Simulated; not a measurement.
```cif
data_eunbo3
_symmetry_space_group_name_H-M 'Imma'
_symmetry_Int_Tables_number 74
_cell_length_a 5.6818
_cell_length_b 8.0313
_cell_length_c 5.6921
_cell_angle_alpha 90.000
_cell_angle_beta 90.000
_cell_angle_gamma 90.000
_cell_volume 259.75
loop_
_atom_site_label
_atom_site_type_symbol
_atom_site_symmetry_multiplicity
_atom_site_Wyckoff_symbol
_atom_site_fract_x
_atom_site_fract_y
_atom_site_fract_z
_atom_site_occupancy
Eu1 Eu 4 e 0.50000 0.25000 0.50140 1
Nb1 Nb 4 b 0.50000 0.00000 0.00000 1
O1 O 8 g 0.75000 0.98200 0.25000 1
O2 O 4 e 0.00000 0.75000 0.52400 1
_calc_subject 'EuNbO3: unfolded bands'
_calc_method 'DFT, LDA+U, plane-wave PAW, default files, scalar-relativistic'
_calc_program 'unnamed code'
_calc_settings 'cutoff 420 eV, 6×6×6 k-mesh, Fermi-Dirac occupations, smearing width 0.02 eV, collinear spin, photon energies (21.2, 100, 250, 1486.7, 8047.8) eV, gaussian fwhm 0.3 eV, lorentzian fwhm at zero 0.1 eV, lorentzian slope 0.03 eV per eV, sample temperature 300 K, light unpolarised, analyser angle 54.7 deg from the beam (unpolarised) or the polarisation (linear), emission gaussian fwhm 0.3 eV, DOS k mesh 10×10×10, DOS method tetrahedron, spectral half width 0.1 eV, supercell matrix ([0, 1, 1], [1, -1, 0], [0, 1, -1]), paw, starting moments 7 7 0 0 0 0 0 0 0 0 μB'
_calc_cost '1 run, 75 s in all on 4 threads of Arm Neoverse V2, shared host (the runs of this entry)'
_calc_notes 'The run is spin-polarised, with a total moment of 13.92 μB a cell (absolute 14.21). The program’s warnings: filled band counts differ across k points, moment headroom below auto and open shell order search. The Nb 4d share drops to 1 % at 100 eV: its radial node makes the dipole matrix element pass through a Cooper minimum near there. Band theory can’t give the multiplets or the screened and unscreened peaks that open f shells show in photoemission, so the f part is a rough guide. Spin–orbit coupling is left out, which matters for the heavy atoms here.'
_calc_least_gap_of_the_main_run_on_its_meshes_and_path 'under 0.05 eV or none'
_calc_weight_of_the_stored_levels_near_the_edges_6_ev_each_way_at_most_held_by_levels_of_under_half_a_state '4 %, in 2.5 levels a point'
_calc_strongest_listed_peak_within_13_ev_of_the_zero_at_1486p7_ev '2.6 eV binding, mostly Eu 4f'
_calc_strongest_listed_peak_within_13_ev_of_the_zero_at_21p2_ev '4.7 eV binding, mostly O 2p'
_calc_eu_4f_centre_of_the_filled_part '-2.68 eV (7.0 states an atom)'
```

[Logs are printed without paths, hosts, clocks, repeated set-up lines and the standing remarks that a program may print on its own settings, such as how far it seeks lower states.]

[Hosts, paths, dates, database ids (printed as entryN), source tags and the programs' standing remarks are cut or masked in the printed files.]

[Maps of the electrostatic potential energy from the program leave out the sawtooth potential of an applied field or a dipole correction, so their vacuum need not be flat; work functions include it.]
